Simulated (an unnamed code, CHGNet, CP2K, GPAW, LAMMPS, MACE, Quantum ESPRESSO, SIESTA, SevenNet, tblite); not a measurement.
## Glassy 73SiO2-27K2O (mol %) (90 atoms): runs against a plane-wave reference

Density of this cell: 2.31 g/cm³. The cell holds 90 atoms: 22 Si, 16 K and 52 O. Cell: a = 11.429 Å, b = 11.429 Å, c = 11.429 Å, α = 90.0°, β = 90.0°, γ = 90.0°. 90 atoms (22 Si, 16 K, 52 O) placed at random at 2.4 g/cm³, melted at 4000 K for 10 ps at fixed volume with the Morse and Coulomb pair potential with partial charges (Pedone, Malavasi, Menziani, Cormack and Segre, J. Phys. Chem. B 110, 11780 (2006)). Quenched from 4000 K to 300 K at 50 K/ps and fixed volume, held 10 ps at zero pressure.

Geometry: as built.

The reference, a calculation:

* method: Kohn-Sham DFT, PBE, PAW, plane waves (unnamed code); cutoff 420 eV, Γ point, fermi-dirac smearing of 0.05 eV; PAW set soft_2
* r.m.s. force component: 1.255 eV/Å
* longest force: 5.27 eV/Å
* pressure: 4.491 GPa
* gap (highest filled to lowest empty level): 0.8224 eV
* SCF cycles: 11
* time: 24 s on 4 threads of Arm Neoverse V1, shared host
* CPU time: 91 s

Runs, in no order:
A. MACE MP-0b2 small potential: machine-learned interatomic potential MACE MP-0b2 small, trained on PBE(+U) plane-wave data
B. CP2K PBE, DZVP-MOLOPT-SR, 600/50 Ry, TRS4 filter 1e-03, SCF 1e-04: Kohn-Sham DFT, PBE, GTH-PBE pseudopotentials, Gaussian and plane waves, DZVP-MOLOPT-SR-GTH, linear-scaling purification of the density matrix
C. CP2K PBE, DZVP-MOLOPT-SR, 600/50 Ry, TRS4 filter 1e-07, SCF 1e-07: Kohn-Sham DFT, PBE, GTH-PBE pseudopotentials, Gaussian and plane waves, DZVP-MOLOPT-SR-GTH, linear-scaling purification of the density matrix
D. CHGNet r2SCAN potential: machine-learned interatomic potential CHGNet r2SCAN, trained on r2SCAN plane-wave data
E. CP2K PBE, SZV-MOLOPT-SR, 600/50 Ry, OT DIIS: Kohn-Sham DFT, PBE, GTH-PBE pseudopotentials, Gaussian and plane waves, SZV-MOLOPT-SR-GTH, orbital transformation

**Question.** Rank the runs by how far their forces lie from the reference's, least first.

C, A, D, B, E.

| run | Δ force, r.m.s. (meV/Å) | share of r.m.s. force (%) |
| --- | --- | --- |
| C. CP2K PBE, DZVP-MOLOPT-SR, 600/50 Ry, TRS4 filter 1e-07, SCF 1e-07 | 94.3 | 7.51 |
| A. MACE MP-0b2 small potential | 207 | 16.5 |
| D. CHGNet r2SCAN potential | 299 | 23.8 |
| B. CP2K PBE, DZVP-MOLOPT-SR, 600/50 Ry, TRS4 filter 1e-03, SCF 1e-04 | 577 | 46.0 |
| E. CP2K PBE, SZV-MOLOPT-SR, 600/50 Ry, OT DIIS | 1076 | 85.7 |

Machine-learned potentials mimic data converged in k, so the reference's own k-point error enters their differences. The network of bonds at the start is that of the classical potential that made the cell, and needn't be the one that DFT or experiment would give. The electronic-structure runs sample only Γ, in a cell whose shortest periodic width is 11 Å.

[Hosts, paths, dates, database ids (printed as entryN), source tags and the programs' standing remarks are cut or masked in the printed files.]

[This study's Quantum ESPRESSO runs used version 7.5.]
